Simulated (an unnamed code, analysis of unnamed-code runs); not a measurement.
# Does V_Cd go to the (010) surface of CdP2?

Question: does neutral V_Cd prefer the (010) surface of CdP2 or the inside, and by how much? The same defect is put at one site in each of several layers from the top towards the middle of one slab. Model: a cell of 48 host atoms with 1 Cd taken out.

Calculated with the unnamed code; plane-wave PAW DFT, PBE; a slab with vacuum, neutral defects.

### Step 1. Set-up

The cell holds 47 atoms: 15 Cd and 32 P. Cell: a = 10.395 Å, b = 9.941 Å, c = 23.000 Å, α = 90.0°, β = 90.0°, γ = 90.0°. It derives from CdP2 (space group Pna2_1), repeated 2×1×1. Vacuum lies along c. Nearest the centre at fractional (0.677, 0.806, 0.687): P42 at 2.59 Å, P22 at 2.63 Å, P40 at 2.68 Å, P45 at 3.33 Å, Cd30 at 3.39 Å, P43 at 3.55 Å, P44 at 3.60 Å, Cd6 at 4.13 Å.

Structure file:

```xyz
47
Lattice="10.3950 0.0000 0.0000 0.0000 9.9413 0.0000 0.0000 0.0000 23.0000" Properties=species:S:1:pos:R:3
Cd    1.3395    3.4833    9.3563
Cd    4.3472    6.4821    8.3301
Cd    1.4058    8.4208   10.9118
Cd    4.1960    1.5303    6.9287
Cd    1.7228    3.4542   14.6718
Cd    3.7697    6.3732   13.8895
Cd    1.5908    8.4251   16.0613
Cd    4.0236    1.5082   12.0699
P     3.1841    5.0780   10.2841
P     0.1888    4.4444    6.9815
P     3.2648    0.0441   10.0379
P     0.7955    9.8223    7.3708
P     2.1976    1.1913    8.5213
P     4.9101    8.8330    9.0474
P     2.2775    5.0910    6.9114
P     4.7599    3.7678   11.1741
P     1.2214    6.0520   16.8729
P     0.5486    4.8472   12.7084
P     3.4048    0.1874   15.6207
P     0.6690    9.8969   12.9435
P     2.3039    1.1155   13.9480
P     4.8167    8.6912   14.5791
P     2.1298    6.1684   11.8559
P     3.0318    5.1132   16.0972
Cd    6.3611    3.5707    9.1074
Cd    9.6151    6.3641    8.3909
Cd    6.6070    8.4872   10.9611
Cd    9.6329    1.9428    7.1847
Cd    7.0387    3.5871   14.5790
Cd    9.1273    6.4688   13.6268
Cd    9.1902    1.4717   12.0272
P     8.2797    5.0528   10.2218
P     3.8151    3.8954    6.0931
P     8.4393    0.0470    9.9441
P     6.0090    9.7625    7.3722
P     7.4155    1.2573    8.4203
P    10.1033    8.7899    8.9731
P     5.6301    4.8178    6.8925
P     9.8778    3.7607   11.1356
P     7.9842    5.5097   16.0035
P     5.7146    4.9170   12.7645
P     8.6015    0.1342   15.6102
P     5.8395    9.8994   13.0504
P     7.5149    1.1543   13.9994
P     9.9948    8.7559   14.4605
P     7.3101    6.1943   11.8114
P    10.0680    4.8517   16.0905
```

The cell's shortest repeat is 9.9 Å.

### Step 2. The clean slab

The slab is cut stoichiometric, symmetric and without a dipole, at the in-plane lattice of the database's bulk structure, and all its atoms relax. Miller indices refer to pymatgen's conventional standard cell, whose axes can be ordered otherwise than in the space-group symbol.

slab/input.yaml reads:

```yaml
crystal:
  lattice:
    - [5.197511, 0.0, 0.0]
    - [0.0, 9.941283, 0.0]
    - [0.0, 0.0, 23.0]
  atoms:
    - { symbol: Cd, position: [0.2477379, 0.3470813, 0.4055754] }
    - { symbol: Cd, position: [0.7477379, 0.6529187, 0.3583209] }
    - { symbol: Cd, position: [0.2477379, 0.8470813, 0.4763727] }
    - { symbol: Cd, position: [0.7477379, 0.1529187, 0.2875236] }
    - { symbol: Cd, position: [0.2477379, 0.3470813, 0.6416791] }
    - { symbol: Cd, position: [0.7477379, 0.6529187, 0.5944246] }
    - { symbol: Cd, position: [0.2477379, 0.8470813, 0.7124764] }
    - { symbol: Cd, position: [0.7477379, 0.1529187, 0.5236273] }
    - { symbol: P, position: [0.5981211, 0.5064707, 0.4467601] }
    - { symbol: P, position: [0.0981211, 0.4935293, 0.3171363] }
    - { symbol: P, position: [0.5981211, 0.0064707, 0.4351881] }
    - { symbol: P, position: [0.0981211, 0.9935293, 0.3287082] }
    - { symbol: P, position: [0.401442, 0.1191727, 0.3679351] }
    - { symbol: P, position: [0.901442, 0.8808273, 0.3959612] }
    - { symbol: P, position: [0.401442, 0.6191727, 0.2779094] }
    - { symbol: P, position: [0.901442, 0.3808273, 0.4859869] }
    - { symbol: P, position: [0.5981211, 0.5064707, 0.6828637] }
    - { symbol: P, position: [0.0981211, 0.4935293, 0.5532399] }
    - { symbol: P, position: [0.5981211, 0.0064707, 0.6712918] }
    - { symbol: P, position: [0.0981211, 0.9935293, 0.5648119] }
    - { symbol: P, position: [0.401442, 0.1191727, 0.6040388] }
    - { symbol: P, position: [0.901442, 0.8808273, 0.6320649] }
    - { symbol: P, position: [0.401442, 0.6191727, 0.5140131] }
    - { symbol: P, position: [0.901442, 0.3808273, 0.7220906] }
basis:
  ecutwfc: 420
  xc_grid: 2
hamiltonian:
  xc: pbe
  pseudopotentials: { kind: paw, paw: { folder: soft_1 } }
kpoints:
  mp_grid: { grid: [2, 1, 1] }
scf:
  occupations: { method: fermi_dirac, width: 0.01 }
  max_iter: 80
relax:
  f_tol: 0.01
  max_steps: 100
  random_displacement: { amplitude: 0.03, seed: 3147 }
output:
  forces: true
  eigenvalues: true
```

Started as:

```bash
$ dft run input.yaml --threads 32 --pin off --max-ram 84787MiB --backend cuda --events-out ev --progress --plain --runs-dir out --max-vram 78GiB
```

Numbers of over 12 decimals in the logs are rounded to 6 here.

Log:

```text
[... repeated set-up lines and file paths are left out, and long positions are rounded to six places ...]
[...]
Engine: dft, aarch64-unknown-linux-gnu
[...]
Pseudopotential: Cd, paw, valence charge 20, recommended cutoff 420 eV (normal), soft_1/Cd.paw
Pseudopotential: P, paw, valence charge 5, recommended cutoff 420 eV (normal), soft_1/P.paw
Functional definition: PBE
[...]
Crystal: 24 atoms, lattice volume = 1188.408 Å³
Basis set: ecut = 420 eV, 23281 PW (Γ), exchange–correlation on 72×144×320 points (8 copies of the dense FFT grid, shifted against one another)
Bands: 144, of which v1, the nominal top of the filled ones, is band 120 counted from 1 (119 counted from 0)
[...]
k-points: 2
[...]
Functional: x = pbe(κ = 0.804, μ = 0.219515), c = pbe(β = 0.066725)
[...]
preconditioner: auto → Resta (q_TF=auto, 2.090 Å⁻¹)  ε∞=3.3  [insulator: Δε(μ)=0.142 eV  Ē_g=9.360 eV  σ=0.010 eV  W_gap=1.00  n_scr=190 (ndim 8)  ℏωp=14.3 eV  f_vac=0.474  D(μ)=0.19/eV (n_scr^D=0)  ε [...]
[...]
SCF 2 converged in 6 iterations: F = -78124.528318 eV  dr2 = 5.73e-5
[...]
SCF 8 converged in 8 iterations: F = -78125.426944 eV  dr2 = 1.58e-6
[...]
relax step   9: F+E_penalty+E_count = -78125.42956155 eV  Δ(F+E_penalty+E_count) = -2.618e-3 eV  max|allowed force component| = 2.557e-1 eV/Å  Δτ_max = 0.1965 Å  (9 SCF iters, dr2 threshold 8.16e-7 eV [...]
[...]
relax step  12: F+E_penalty+E_count = -78125.46001061 eV  Δ(F+E_penalty+E_count) = -4.803e-3 eV  max|allowed force component| = 5.013e-2 eV/Å  Δτ_max = 0.0535 Å  (9 SCF iters, accepted)
[...]
relax step  21: F+E_penalty+E_count = -78125.46469247 eV  Δ(F+E_penalty+E_count) = -1.313e-4 eV  max|allowed force component| = 6.199e-3 eV/Å  Δτ_max = 0.0092 Å  (7 SCF iters, accepted)
[...]
--- Relaxed structure (21 steps of the walk, 17 accepted, 0 SCFs on fresh bases) ---
[...]
```

It took 9.7 s on 1 × NVIDIA GB200 with 32 threads of Arm Neoverse V2, shared host; peak memory 1.1 GiB; 38 s of CPU time.

Step by step:

| step | energy less that of the first step (eV) | largest force component (eV/Å) |
| --- | --- | --- |
| 1 | 0.0000 | 1.9002 |
| 2 | -1.1486 | 0.8414 |
| 3 | -1.4699 | 0.4499 |
| 4 | -1.6898 | 0.2008 |
| 5 | -1.8766 | 0.1741 |
| 6 | -1.9263 | 0.4795 |
| 7 | -1.9925 | 0.1556 |
| 8 | -2.0472 | 0.0880 |
| 9 | -2.0498 | 0.2557 |
| 10 | -2.0755 | 0.0732 |
| 11 | -2.0716 | 0.0997 |
| 12 | -2.0803 | 0.0501 |
| 13 | -2.0794 | 0.0780 |
| 14 | -2.0832 | 0.0161 |
| 15 | -2.0841 | 0.0168 |
| 16 | -2.0846 | 0.0205 |
| 17 | -2.0848 | 0.0145 |
| 18 | -2.0848 | 0.0129 |
| 19 | -2.0848 | 0.0146 |
| 20 | -2.0848 | 0.0132 |
| 21 | -2.0849 | 0.0062 |

Relaxation steps 11, 13, 18, 20 were tried and not accepted.

The atoms that moved most (Å, from the sites as typed, ahead of the random displacement, the mean shift of all atoms taken out):

| atom | dx | dy | dz | length |
| --- | --- | --- | --- | --- |
| P15 | -0.158 | -1.056 | 0.203 | 1.087 |
| P24 | -0.158 | 1.054 | -0.202 | 1.085 |
| Cd4 | 0.523 | 0.415 | 0.574 | 0.880 |
| Cd7 | 0.522 | -0.415 | -0.574 | 0.880 |
| P10 | -0.464 | -0.432 | -0.049 | 0.636 |
| P17 | -0.463 | 0.432 | 0.050 | 0.635 |
| P12 | 0.236 | -0.100 | -0.238 | 0.350 |
| P19 | 0.236 | 0.099 | 0.238 | 0.350 |

Final coordinates:

```xyz
24
Lattice="5.1975 0.0000 0.0000 0.0000 9.9413 0.0000 0.0000 0.0000 23.0000" Properties=species:S:1:pos:R:3
Cd    1.2685    3.3762    9.4016
Cd    3.6196    6.5581    8.1142
Cd    1.3161    8.4564   10.9091
Cd    4.4106    1.9378    7.1807
Cd    1.0243    3.3910   14.8725
Cd    3.8667    6.5704   13.5859
Cd    1.8111    8.0091   15.8070
Cd    3.9150    1.4909   12.0781
P     2.9689    5.0934   10.2704
P     0.0468    4.4776    7.2392
P     3.2286    0.0081    9.9769
P     0.7474    9.7798    7.3160
P     2.2000    1.1819    8.4290
P     4.8319    8.7349    8.9158
P     1.9298    5.1021    6.5892
P     4.5721    3.7983   11.1136
P     2.6468    5.4695   15.7496
P     0.3702    4.8540   12.7166
P     3.3461    0.1664   15.6713
P     0.6300    9.9393   13.0105
P     2.2336    1.2122   14.0716
P     4.7988    8.7648   14.5579
P     1.9733    6.1490   11.8735
P     4.5288    4.8430   16.4002
```

With the common shift taken out, atoms move by up to 1.09 Å from the bulk-cut sites, and by up to 0.57 Å along the normal.

On a dense mesh the slab's energy differs by 13 meV an atom, so the sampling is kept; the layers are compared at one sampling, where most of this error should cancel, which was not tested.

### Step 3. Does the supercell reconstruct?

The clean supercell is relaxed from displaced atoms, since a reconstruction that only the larger cell allows would otherwise be counted to the defect.

pristine.relax/input.yaml reads:

```yaml
crystal:
  lattice:
    - [10.395022, 0.0, 0.0]
    - [0.0, 9.941283, 0.0]
    - [0.0, 0.0, 23.0]
  atoms:
    - { symbol: Cd, position: [0.12202483, 0.33961797, 0.4087668] }
    - { symbol: Cd, position: [0.34820983, 0.6596848, 0.35279228] }
    - { symbol: Cd, position: [0.12661119, 0.85063457, 0.47430845] }
    - { symbol: Cd, position: [0.42429818, 0.19492337, 0.31220318] }
[... 38 atom lines left out ...]
    - { symbol: P, position: [0.82189818, 0.01674288, 0.68135989] }
    - { symbol: P, position: [0.5606085, 0.99979754, 0.56567399] }
    - { symbol: P, position: [0.71487467, 0.12193116, 0.61180975] }
    - { symbol: P, position: [0.96164255, 0.88165999, 0.63295123] }
    - { symbol: P, position: [0.68982969, 0.61853207, 0.5162371] }
    - { symbol: P, position: [0.93567187, 0.48716318, 0.71305267] }
basis:
  ecutwfc: 420
  xc_grid: 2
hamiltonian:
  xc: pbe
  pseudopotentials: { kind: paw, paw: { folder: soft_1 } }
kpoints:
  mp_grid: { grid: [1, 1, 1] }
scf:
  occupations: { method: fermi_dirac, width: 0.01 }
  max_iter: 100
output:
  forces: true
relax:
  f_tol: 0.015
  max_steps: 80
  random_displacement: { amplitude: 0.05, seed: 3156 }
```

Log:

```text
[...]
Crystal: 48 atoms, lattice volume = 2376.817 Å³
Basis set: ecut = 420 eV, 46507 PW (Γ), exchange–correlation on 144×144×320 points (8 copies of the dense FFT grid, shifted against one another)
Bands: 288, of which v1, the nominal top of the filled ones, is band 240 counted from 1 (239 counted from 0)
[...]
k-points: 1
[...]
SCF 2 converged in 8 iterations: F = -156250.814239 eV  dr2 = 9.48e-6
[...]
relax step   5: F+E_penalty+E_count = -156250.92516892 eV  Δ(F+E_penalty+E_count) = -3.850e-2 eV  max|allowed force component| = 2.987e-2 eV/Å  Δτ_max = 0.0756 Å  (11 SCF iters, accepted)
[...]
relax step  10: F+E_penalty+E_count = -156251.13129596 eV  Δ(F+E_penalty+E_count) = -1.036e-1 eV  max|allowed force component| = 5.570e-1 eV/Å  Δτ_max = 0.1947 Å  (7 SCF iters, dr2 threshold 1.00e-4 e [...]
[...]
relax step  30: F+E_penalty+E_count = -156254.13265696 eV  Δ(F+E_penalty+E_count) = +5.916e-3 eV  max|allowed force component| = 7.525e-2 eV/Å  Δτ_max = 0.0353 Å  (8 SCF iters, rejected (line search))
[...]
--- Relaxed structure (31 steps of the walk, 28 accepted, 0 SCFs on fresh bases) ---
[...]
```

Run time: 17 s. Hardware: 1 × NVIDIA GB200 with 32 threads; peak memory 1.4 GiB; 71 s of CPU time.

Atoms end at most 1.92 Å from the small cell's positions: the larger cell lets the slab distort, and the defects are built on the new structure.

### Step 4. The defect, layer by layer

Each layer's defect is relaxed from random displacements, at more than one total moment, because the electrons or holes left behind may pair or not. Layer 1 is shown in full.

layer1_M0.relax/input.yaml reads:

```yaml
crystal:
  lattice:
    - [10.395022, 0.0, 0.0]
    - [0.0, 9.941283, 0.0]
    - [0.0, 0.0, 23.0]
  atoms:
    - { symbol: Cd, position: [0.12885943, 0.35039156, 0.40679691] }
    - { symbol: Cd, position: [0.4182048, 0.65203592, 0.36217778] }
    - { symbol: Cd, position: [0.13524138, 0.84705161, 0.47442705] }
    - { symbol: Cd, position: [0.40365222, 0.15393237, 0.30124649] }
    - { symbol: Cd, position: [0.16573536, 0.34745883, 0.63790356] }
    - { symbol: Cd, position: [0.3626466, 0.64108547, 0.60389132] }
    - { symbol: Cd, position: [0.15303039, 0.84748808, 0.69831776] }
    - { symbol: Cd, position: [0.38707236, 0.15171493, 0.52477695] }
    - { symbol: P, position: [0.30631404, 0.51079864, 0.44713273] }
    - { symbol: P, position: [0.0181578, 0.44706031, 0.30354268] }
    - { symbol: P, position: [0.3140777, 0.00443966, 0.43642903] }
    - { symbol: P, position: [0.07652602, 0.98803447, 0.32046877] }
    - { symbol: P, position: [0.2114061, 0.1198361, 0.37049087] }
    - { symbol: P, position: [0.47235577, 0.88851566, 0.39336655] }
    - { symbol: P, position: [0.21909663, 0.51210755, 0.30049464] }
    - { symbol: P, position: [0.45790556, 0.37900809, 0.48583124] }
    - { symbol: P, position: [0.11749415, 0.60877552, 0.73360306] }
    - { symbol: P, position: [0.0527732, 0.48757819, 0.55253735] }
    - { symbol: P, position: [0.32754294, 0.01885531, 0.67916] }
    - { symbol: P, position: [0.06435661, 0.99553369, 0.56276169] }
    - { symbol: P, position: [0.22163929, 0.11220888, 0.60643504] }
    - { symbol: P, position: [0.46336616, 0.87425735, 0.63387521] }
    - { symbol: P, position: [0.2048823, 0.62047982, 0.51547489] }
    - { symbol: P, position: [0.29166307, 0.51434344, 0.69987711] }
    - { symbol: Cd, position: [0.61193561, 0.35917835, 0.39597244] }
    - { symbol: Cd, position: [0.92497515, 0.64017134, 0.36482299] }
    - { symbol: Cd, position: [0.63558816, 0.85373636, 0.4765678] }
    - { symbol: Cd, position: [0.9266874, 0.19542599, 0.31237947] }
    - { symbol: Cd, position: [0.67712645, 0.36082966, 0.63387126] }
    - { symbol: Cd, position: [0.87804137, 0.65070571, 0.59247053] }
    - { symbol: Cd, position: [0.88409584, 0.14804374, 0.52292017] }
    - { symbol: P, position: [0.79650663, 0.50826168, 0.44442581] }
    - { symbol: P, position: [0.3670143, 0.39183819, 0.26491874] }
    - { symbol: P, position: [0.81186137, 0.00472539, 0.43235071] }
    - { symbol: P, position: [0.57806664, 0.98201516, 0.320531] }
    - { symbol: P, position: [0.7133672, 0.12647637, 0.36610184] }
    - { symbol: P, position: [0.97193898, 0.8841866, 0.39013321] }
    - { symbol: P, position: [0.54161343, 0.48462162, 0.29967355] }
    - { symbol: P, position: [0.95024735, 0.37829228, 0.48415852] }
    - { symbol: P, position: [0.76808121, 0.55422234, 0.69580234] }
    - { symbol: P, position: [0.5497477, 0.49460568, 0.55497676] }
    - { symbol: P, position: [0.8274633, 0.01349743, 0.67870546] }
    - { symbol: P, position: [0.56175961, 0.9957899, 0.56740774] }
    - { symbol: P, position: [0.72293681, 0.11611235, 0.60866906] }
    - { symbol: P, position: [0.96150003, 0.88076386, 0.62871718] }
    - { symbol: P, position: [0.70323512, 0.62308829, 0.5135396] }
    - { symbol: P, position: [0.96854436, 0.48803703, 0.69958844] }
basis:
  ecutwfc: 420
  xc_grid: 2
hamiltonian:
  xc: pbe
  pseudopotentials: { kind: paw, paw: { folder: soft_1 } }
kpoints:
  mp_grid: { grid: [1, 1, 1] }
scf:
  occupations: { method: fermi_dirac, width: 0.01 }
  max_iter: 100
output:
  forces: true
relax:
  f_tol: 0.03
  max_steps: 90
  random_displacement: { amplitude: 0.05, seed: 3148 }
```

Log:

```text
[...]
Crystal: 47 atoms, lattice volume = 2376.817 Å³
Basis set: ecut = 420 eV, 46507 PW (Γ), exchange–correlation on 144×144×320 points (8 copies of the dense FFT grid, shifted against one another)
Bands: 277, of which v1, the nominal top of the filled ones, is band 230 counted from 1 (229 counted from 0)
[...]
k-points: 1
[...]
SCF 3 converged in 9 iterations: F = -147997.829724 eV  dr2 = 1.36e-5
[...]
relax step   7: F+E_penalty+E_count = -147997.94138711 eV  Δ(F+E_penalty+E_count) = -2.814e-3 eV  max|allowed force component| = 3.175e-2 eV/Å  Δτ_max = 0.0377 Å  (10 SCF iters, accepted)
[...]
relax step  10: F+E_penalty+E_count = -147997.95986545 eV  Δ(F+E_penalty+E_count) = -1.277e-2 eV  max|allowed force component| = 2.220e-1 eV/Å  Δτ_max = 0.1950 Å  (10 SCF iters, dr2 threshold 4.06e-6  [...]
[...]
relax step  19: F+E_penalty+E_count = -147998.09349356 eV  Δ(F+E_penalty+E_count) = +3.306e-2 eV  max|allowed force component| = 1.952e-1 eV/Å  Δτ_max = 0.1500 Å  (9 SCF iters, dr2 threshold 1.10e-6 e [...]
[...]
SCF converged after 9 iterations
[...]
--- Relaxed structure (20 steps of the walk, 18 accepted, 0 SCFs on fresh bases) ---
[...]
```

The job ended after 11 s (1 × NVIDIA GB200 with 32 threads; peak memory 1.4 GiB).

[end of part 1 of 2]

[Logs are printed without paths, hosts, clocks, repeated set-up lines and the standing remarks that a program may print on its own settings, such as how far it seeks lower states.]

[Hosts, paths, dates, database ids (printed as entryN), source tags and the programs' standing remarks are cut or masked in the printed files.]

[Maps of the electrostatic potential energy from the unnamed code leave out the sawtooth potential of an applied field or a dipole correction, so their vacuum need not be flat.]
